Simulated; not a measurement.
# BeH2 (Ibam): Zr_Be, q = +2

Aim: the structure, spin and electronic states of Zr_Be in BeH2 (Ibam) with charge +2. The model is a cell of 72 host atoms with 1 Be taken out and 1 Zr put in.

Method: plane-wave PAW DFT, PBEsol; relaxation and single points of a defect supercell at fixed charge in a uniform background.

Report form: the programs' logs are mostly left out.

### 1. Set-up

The cell holds 72 atoms: 23 Be, 1 Zr and 48 H. Its edges and angles: a = 11.555 Å, b = 8.530 Å, c = 9.625 Å, α = 78.8°, β = 46.4°, γ = 54.8°. It derives from BeH2 (space group Ibam). Nearest the centre at fractional (0.125, 0.625, 0.875): Zr5 at 0.00 Å, H37 at 1.44 Å, H65 at 1.44 Å, H33 at 1.44 Å, H28 at 1.44 Å, Be10 at 2.44 Å, Be21 at 2.44 Å, Be20 at 2.44 Å. The cell carries charge +2.

Screening for the image-charge correction: ε∞ = (3.63, 3.74, 3.59), ε0 = (4.37, 5.16, 5.26), computed on the host (DFPT, PBEsol).

The cell's shortest repeat is 8.0 Å.

### 2. Geometry, PBEsol

Random displacements of about 0.08 Å break the site symmetry at the start, so that the relaxation can reach a distorted minimum if there is one. Forces are taken at the zone centre alone. The cell holds 2 electrons fewer than the neutral one, with a uniform background that keeps it neutral on the whole.

Contents of qp2.relax/input.yaml:

```yaml
crystal:
  lattice:
    - [0.0, 8.75735956, 7.53777216]
    - [3.99332615, 0.0, 7.53777216]
    - [3.99332615, 8.75735956, 0.0]
  atoms:
    - { symbol: Be, position: [0.125, 0.625, 0.375] }
    - { symbol: Be, position: [0.375, 0.875, 0.625] }
    - { symbol: Be, position: [0.625, 0.125, 0.875] }
    - { symbol: Be, position: [0.875, 0.375, 0.125] }
    - { symbol: Zr, position: [0.125, 0.625, 0.875] }
    - { symbol: Be, position: [0.375, 0.875, 0.125] }
    - { symbol: Be, position: [0.625, 0.125, 0.375] }
    - { symbol: Be, position: [0.875, 0.375, 0.625] }
    - { symbol: Be, position: [0.02468412, 0.47531588, 0.64340938] }
    - { symbol: Be, position: [0.27468412, 0.72531588, 0.89340938] }
    - { symbol: Be, position: [0.52468412, 0.97531588, 0.14340938] }
    - { symbol: Be, position: [0.77468412, 0.22531588, 0.39340938] }
    - { symbol: Be, position: [0.14340938, 0.35659062, 0.02468412] }
    - { symbol: Be, position: [0.39340938, 0.60659062, 0.27468412] }
    - { symbol: Be, position: [0.64340938, 0.85659062, 0.52468412] }
    - { symbol: Be, position: [0.89340938, 0.10659062, 0.77468412] }
    - { symbol: Be, position: [0.10659062, 0.89340938, 0.22531588] }
    - { symbol: Be, position: [0.35659062, 0.14340938, 0.47531588] }
    - { symbol: Be, position: [0.60659062, 0.39340938, 0.72531588] }
    - { symbol: Be, position: [0.85659062, 0.64340938, 0.97531588] }
    - { symbol: Be, position: [0.22531588, 0.77468412, 0.60659062] }
    - { symbol: Be, position: [0.47531588, 0.02468412, 0.85659062] }
    - { symbol: Be, position: [0.72531588, 0.27468412, 0.10659062] }
    - { symbol: Be, position: [0.97531588, 0.52468412, 0.35659062] }
    - { symbol: H, position: [0.16190418, 0.99209117, 0.24854513] }
    - { symbol: H, position: [0.41190418, 0.24209117, 0.49854513] }
    - { symbol: H, position: [0.66190418, 0.49209117, 0.74854513] }
    - { symbol: H, position: [0.91190418, 0.74209117, 0.99854513] }
    - { symbol: H, position: [0.00790883, 0.83809582, 0.40254049] }
    - { symbol: H, position: [0.25790883, 0.08809582, 0.65254049] }
    - { symbol: H, position: [0.50790883, 0.33809582, 0.90254049] }
    - { symbol: H, position: [0.75790883, 0.58809582, 0.15254049] }
    - { symbol: H, position: [0.24854513, 0.59745951, 0.66190418] }
    - { symbol: H, position: [0.49854513, 0.84745951, 0.91190418] }
    - { symbol: H, position: [0.74854513, 0.09745951, 0.16190418] }
    - { symbol: H, position: [0.99854513, 0.34745951, 0.41190418] }
    - { symbol: H, position: [0.09745951, 0.74854513, 0.99209117] }
    - { symbol: H, position: [0.34745951, 0.99854513, 0.24209117] }
    - { symbol: H, position: [0.59745951, 0.24854513, 0.49209117] }
    - { symbol: H, position: [0.84745951, 0.49854513, 0.74209117] }
    - { symbol: H, position: [0.21958051, 0.78041949, 0.46069034] }
    - { symbol: H, position: [0.46958051, 0.03041949, 0.71069034] }
    - { symbol: H, position: [0.71958051, 0.28041949, 0.96069034] }
    - { symbol: H, position: [0.96958051, 0.53041949, 0.21069034] }
    - { symbol: H, position: [0.21069034, 0.28930966, 0.46958051] }
    - { symbol: H, position: [0.46069034, 0.53930966, 0.71958051] }
    - { symbol: H, position: [0.71069034, 0.78930966, 0.96958051] }
    - { symbol: H, position: [0.96069034, 0.03930966, 0.21958051] }
    - { symbol: H, position: [0.03041949, 0.46958051, 0.78930966] }
    - { symbol: H, position: [0.28041949, 0.71958051, 0.03930966] }
    - { symbol: H, position: [0.53041949, 0.96958051, 0.28930966] }
    - { symbol: H, position: [0.78041949, 0.21958051, 0.53930966] }
    - { symbol: H, position: [0.03930966, 0.96069034, 0.78041949] }
    - { symbol: H, position: [0.28930966, 0.21069034, 0.03041949] }
    - { symbol: H, position: [0.53930966, 0.46069034, 0.28041949] }
    - { symbol: H, position: [0.78930966, 0.71069034, 0.53041949] }
    - { symbol: H, position: [0.15254049, 0.50145487, 0.25790883] }
    - { symbol: H, position: [0.40254049, 0.75145487, 0.50790883] }
    - { symbol: H, position: [0.65254049, 0.00145487, 0.75790883] }
    - { symbol: H, position: [0.90254049, 0.25145487, 0.00790883] }
    - { symbol: H, position: [0.00145487, 0.65254049, 0.58809582] }
    - { symbol: H, position: [0.25145487, 0.90254049, 0.83809582] }
    - { symbol: H, position: [0.50145487, 0.15254049, 0.08809582] }
    - { symbol: H, position: [0.75145487, 0.40254049, 0.33809582] }
    - { symbol: H, position: [0.24209117, 0.41190418, 0.84745951] }
    - { symbol: H, position: [0.49209117, 0.66190418, 0.09745951] }
    - { symbol: H, position: [0.74209117, 0.91190418, 0.34745951] }
    - { symbol: H, position: [0.99209117, 0.16190418, 0.59745951] }
    - { symbol: H, position: [0.08809582, 0.25790883, 0.00145487] }
    - { symbol: H, position: [0.33809582, 0.50790883, 0.25145487] }
    - { symbol: H, position: [0.58809582, 0.75790883, 0.50145487] }
    - { symbol: H, position: [0.83809582, 0.00790883, 0.75145487] }
  host:
    repeats: [1, 1, 1]
    atoms:
      - { symbol: Be, position: [0.125, 0.625, 0.375] }
      - { symbol: Be, position: [0.375, 0.875, 0.625] }
      # ... 70 more atoms of the perfect host
total_charge: 2
basis:
  ecutwfc: 420
  xc_grid: 2
hamiltonian:
  xc: pbesol
kpoints:
  mp_grid: { grid: [1, 1, 1] }
scf:
  occupations: { method: fixed }
  max_iter: 80
output:
  forces: true
  charged_corrections:
    epsilon: [3.63, 3.74, 3.59]
    static_epsilon: [4.37, 5.16, 5.26]
    defect_position: [0.125, 0.625, 0.875]
relax:
  f_tol: 0.02
  max_steps: 80
  random_displacement: { amplitude: 0.08, seed: 4190 }
checkpoint:
  write: "../qp2.relax.run"
  compress: false
  write_wavefunctions: true
  write_every: 100000
```

Launch:

```bash
dft run input.yaml --threads 2 --pin off --max-ram 3768MiB --backend cpu --events-out ev --progress --plain --runs-dir out
```

Elapsed: 65 s, on 2 threads of Arm Neoverse V2, shared host; peak memory 0.65 GiB; 2.1 min of CPU time.

The steps of the relaxation (22 of 26):

| step | energy less that of the first step (eV) | largest force component (eV/Å) |
| --- | --- | --- |
| 1 | 0.0000 | 6.1605 |
| 2 | -6.5174 | 2.4146 |
| 3 | -9.4819 | 0.6065 |
| 5 | -10.3586 | 0.2318 |
| 6 | -10.5036 | 0.5923 |
| 7 | -10.5792 | 0.2020 |
| 8 | -10.6542 | 0.3645 |
| 9 | -10.7598 | 0.4015 |
| 11 | -10.9138 | 0.4748 |
| 12 | -10.9678 | 0.1122 |
| 13 | -10.9850 | 0.1308 |
| 14 | -10.9854 | 0.4131 |
| 15 | -11.0039 | 0.0512 |
| 16 | -11.0040 | 0.0492 |
| 18 | -11.0144 | 0.0435 |
| 19 | -11.0107 | 0.1679 |
| 20 | -11.0184 | 0.0242 |
| 21 | -11.0206 | 0.0480 |
| 22 | -11.0214 | 0.0659 |
| 24 | -11.0179 | 0.1147 |
| 25 | -11.0240 | 0.0129 |
| 26 | -11.0244 | 0.0137 |

Relaxation steps 19, 24 were tried and not accepted.

The atoms that moved most (Å, from the sites as typed, ahead of the random displacement, the mean shift of all atoms taken out):

| atom | dx | dy | dz | length |
| --- | --- | --- | --- | --- |
| H33 | -0.485 | -0.892 | 0.134 | 1.024 |
| H41 | -0.129 | -0.234 | 0.697 | 0.747 |
| Zr5 | -0.638 | -0.056 | 0.356 | 0.733 |
| H53 | -0.330 | -0.069 | -0.580 | 0.671 |
| H58 | 0.128 | 0.318 | -0.544 | 0.643 |
| H49 | 0.073 | 0.091 | 0.603 | 0.614 |
| H65 | -0.132 | -0.096 | -0.584 | 0.606 |
| H55 | -0.044 | -0.175 | 0.449 | 0.484 |

The largest force component ends at 0.0137 eV/Å, within the tolerance of 0.02 eV/Å. The energy fell by 11.02 eV, counted from the randomly displaced start.

Neighbours of Zr5 at the end:

| atom | distance (Å) |
| --- | --- |
| H65 | 1.879 |
| H33 | 1.879 |
| H37 | 1.904 |
| H28 | 1.921 |
| H46 | 2.095 |
| H49 | 2.190 |
| H58 | 2.192 |
| H53 | 2.246 |
| H39 | 2.305 |

### 3. Single point on the relaxed structure

This run also reports how far each state near the gap is spread.

Contents of qp2.point/input.yaml:

```yaml
crystal:
  checkpoint: "../qp2.relax.run"
  host: checkpoint
total_charge: 2
basis:
  ecutwfc: 420
  xc_grid: 2
hamiltonian:
  xc: pbesol
kpoints:
  mp_grid: { grid: [1, 1, 1] }
scf:
  occupations: { method: fixed }
  max_iter: 80
output:
  forces: true
  eigenvalues: true
  charged_corrections:
    epsilon: [3.63, 3.74, 3.59]
    static_epsilon: [4.37, 5.16, 5.26]
    defect_position: [0.125, 0.625, 0.875]
  eigenstates: { localisation: true }
  populations: true
  band_densities: [{ bands: [v1, v1] }, { bands: [c1, c1] }]
  write_density: true
  write_potential: true
  volumetric_format: npy
checkpoint:
  read: "../qp2.relax.run"
  write: "../qp2.point.run"
  compress: false
  write_wavefunctions: false
  write_every: 100000
```

The job ended after 2.9 s (2 threads; peak memory 0.61 GiB).

States next to the filling edge at the first k-point, on the run's own zero (eigenstates.tsv). The participation number counts the atoms that a state is spread over, of 72; bands count from 0.

| spin | band | energy (eV) | occupation | participation | largest share on | share |
| --- | --- | --- | --- | --- | --- | --- |
| both | 46 | -0.850 | 2.00 | 27.6 | H38 | 0.09 |
| both | 47 | -0.801 | 2.00 | 29.0 | H69 | 0.10 |
| both | 48 | -0.655 | 2.00 | 29.1 | H25 | 0.09 |
| both | 49 | -0.563 | 2.00 | 42.2 | H70 | 0.05 |
| both | 50 | -0.501 | 2.00 | 32.7 | H44 | 0.08 |
| both | 51 | -0.072 | 2.00 | 21.4 | H34 | 0.12 |
| both | 52 | 2.997 | 0.00 | 5.3 | Zr5 | 0.41 |
| both | 53 | 3.404 | 0.00 | 8.3 | Zr5 | 0.32 |
| both | 54 | 3.664 | 0.00 | 7.5 | Zr5 | 0.34 |
| both | 55 | 3.716 | 0.00 | 13.2 | Zr5 | 0.23 |
| both | 56 | 4.262 | 0.00 | 16.1 | Zr5 | 0.21 |

Under PBEsol at the zone centre alone, the highest filled state is spread over 21 of 72 atoms, and the lowest empty one, 3.07 eV above it, is spread over 5 of 72 atoms.

Valence electrons by atom (Löwdin), nearest atoms first, with the excess over far atoms of the same element, which can also hold differences between inequivalent host sites (the log counts sites from 0):

| atom | distance from the centre (Å) | electrons | excess |
| --- | --- | --- | --- |
| Zr5 | 0.73 | 11.373 | - |
| H28 | 1.24 | 1.291 | -0.281 |
| H37 | 1.52 | 1.280 | -0.291 |
| H65 | 1.84 | 1.382 | -0.189 |
| H49 | 2.15 | 1.468 | -0.104 |
| H53 | 2.19 | 1.422 | -0.149 |
| Be20 | 2.30 | 0.552 | -0.017 |
| H33 | 2.37 | 1.308 | -0.263 |

Smooth density of the highest filled band in the ac plane at fractional y = 0.625, through the centre, with atoms of Be and Zr and H within 0.45 Å of it.

Values in Å⁻³, 13 rows by 16 columns, each cell a mean:
```
0.01 0.01 0.00 0.00 0.00 0.00 0.00 0.00 0.01 0.02 0.01 0.00 0.00 0.00 0.00 0.00
0.00 0.01 0.01 0.00 0.00 0.00 0.00 0.00 0.00 0.00 0.00 0.00 0.00 0.00 0.00 0.00
0.00 0.00 0.00 0.02 0.00 0.00 0.00 0.00 0.00 0.00 0.00 0.00 0.00 0.00 0.00 0.00
0.00 0.00 0.00 0.01 0.01 0.00 0.00 0.00 0.00 0.00 0.00 0.00 0.00 0.00 0.00 0.00
0.00 0.00 0.01 0.02 0.01 0.00 0.00 0.00 0.00 0.00 0.00 0.00 0.00 0.00 0.00 0.00
0.01 0.00 0.00 0.02 0.03 0.01 0.00 0.00 0.00 0.00 0.00 0.00 0.01 0.01 0.00 0.00
0.00 0.00 0.00 0.00 0.01 0.00 0.00 0.00 0.00 0.00 0.00 0.00 0.01 0.03 0.02 0.00
0.00 0.00 0.00 0.00 0.00 0.00 0.00 0.00 0.00 0.00 0.00 0.00 0.00 0.01 0.02 0.01
0.00 0.00 0.00 0.00 0.00 0.01 0.02 0.01 0.00 0.00 0.00 0.00 0.00 0.00 0.00 0.00
0.00 0.00 0.00 0.00 0.00 0.00 0.01 0.01 0.00 0.00 0.00 0.00 0.00 0.00 0.00 0.00
0.00 0.00 0.00 0.00 0.00 0.00 0.04 0.04 0.01 0.00 0.00 0.01 0.01 0.00 0.00 0.00
0.00 0.00 0.00 0.00 0.00 0.00 0.02 0.11 0.09 0.01 0.00 0.00 0.01 0.01 0.00 0.00
0.00 0.00 0.00 0.00 0.00 0.00 0.00 0.03 0.13 0.04 0.00 0.00 0.00 0.01 0.01 0.01
```
Columns run along a (11.6 Å), rows up along c (9.6 Å). Atoms in or near the plane, at fractional coordinates: Be at (0.13, 0.37), Zr at (0.23, 0.77), Be at (0.41, 0.24), Be at (0.86, 0.98), H at (0.78, 0.14), H at (0.27, 0.54), H at (0.00, 0.58), H at (0.49, 0.06).

Smooth density of the lowest empty band in the ac plane at fractional y = 0.625, through the centre, with atoms of Be and Zr and H within 0.45 Å of it.

Ten steps, logarithmic in the rise over the least value, from '0' (0.00 Å⁻³) to '9' (0.44 Å⁻³), each cell a mean:
```
345542000001110000000000000000001
136775200001111000000000000000000
003688620001221100000000000000001
223468751001222210000000000000001
234688764100122211000000000000001
124589976420012211100000000000000
012468866642001111100000000000000
001235544663100001000000000000000
000112320454200000000000000000000
000001110133200000000000000000000
000000000011100000000000000000000
000000000000000000000000000000000
000000000000000000000000000000000
000000000000000000000000000000000
000000000000000000000000000000000
000000000000000000000000000000000
000000000000000000000000000000000
000000000000000000000000000000000
000000000000000000000001000000000
000000000000000000000000100000000
000000000000000000000000000000000
110000000000000000000000000000011
222100000000000000000000000000112
344310000000000000000000000000012
```
Columns run along a (11.6 Å), rows up along c (9.6 Å). Atoms in or near the plane, at fractional coordinates: Be at (0.13, 0.37), Zr at (0.23, 0.77), Be at (0.41, 0.24), Be at (0.86, 0.98), H at (0.78, 0.14), H at (0.27, 0.54), H at (0.00, 0.58), H at (0.49, 0.06).

Valence density in the ac plane at fractional y = 0.625, through the centre, with atoms of Be and Zr and H within 0.45 Å of it. It is the smooth field of the valence electrons, not physical close to the nuclei.

Ten steps, logarithmic in the rise over the least value, from '0' (0.0 e/Å³) to '9' (4.0 e/Å³), each cell a mean:
```
543322222233211013332100012322345
455554333333221001222100012233344
445777643444321111111101111233444
444799975455532111111001111223344
433589997545553211121100122222234
333368999644554211111100112222223
222235899753333210001100001122333
322223567653322210000000000112344
532123555544332110000000111112355
764212566544443210000001223211246
675311367654444321011001234432235
566421235654334321111111134554223
345432123444322221111221123455422
334333222333322111001121112345433
344323333333332110000011111234433
344432444433333210000000001233333
344443344543333321000111000123332
223443334444323332100122210023332
112233222334333332100134431012232
100111111222334433210124553211122
100000111111234553210013565321111
100000012221123565320001355432221
210000012232112466531000234443333
432111111233211245542000123333444
```
Columns run along a (11.6 Å), rows up along c (9.6 Å). Atoms in or near the plane, at fractional coordinates: Be at (0.13, 0.37), Zr at (0.23, 0.77), Be at (0.41, 0.24), Be at (0.86, 0.98), H at (0.78, 0.14), H at (0.27, 0.54), H at (0.00, 0.58), H at (0.49, 0.06).

(Part 1 of 2 ends here.)

[Logs are printed without paths, hosts, clocks, repeated set-up lines and the standing remarks that a program may print on its own settings, such as how far it seeks lower states.]

[Hosts, paths, dates, database ids (printed as entryN), source tags and the programs' standing remarks are cut or masked in the printed files.]

[A defect's name tells the site on which it was built; relaxed atoms can leave that site.]

[For some hosts the program warned that the k-mesh of the response run may be too coarse for force constants and the static dielectric constant; such warnings are not shown here.]
